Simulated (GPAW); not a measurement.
Entries from a set of simulations; values are calculated unless marked as measured.

```json
{"subject": "LiH: plasmons and their dispersion", "lattice_ang": [[0.0, 2.0368, 2.0368], [2.0368, 0.0, 2.0368], [2.0368, 2.0368, 0.0]], "atoms": [["Li", 0.0, 0.0, 0.0], ["H", 0.5, 0.5, 0.5]], "method": "DFT, LDA, plane-wave PAW (GPAW data sets), scalar-relativistic, RPA, finite momentum transfer (and 3 further levels or steps)", "program": "GPAW 26.7.0", "settings_of_one_run": "response mesh 16×16×16, line width 0.15 eV, local field cutoff 80 eV, cutoff 450 eV, momentum 0.167 Å⁻¹, RPA kernel", "cost": "4 runs, 30 s in all on 1 thread of Arm Neoverse V2, shared host (the runs of this entry)", "notes": "The database entry behind the starting cell differs from later determinations by our own check (the deuteride, about 0.2 % short). The window ends at 29 eV, and stronger loss can lie above it. Excitons are missing, and the LDA gap shifts the onset of loss.", "results": {"centre_of_weight_of_the_strongest_loss_peak_in_the_window": "15.6 eV"}}
```

[Machine, clock and banner lines and Python warnings are left out of the logs.]

[Logs are printed without paths, hosts, clocks, repeated set-up lines and the standing remarks that a program may print on its own settings, such as how far it seeks lower states.]

[Hosts, paths, dates, database ids (printed as entryN), source tags and the programs' standing remarks are cut or masked in the printed files.]
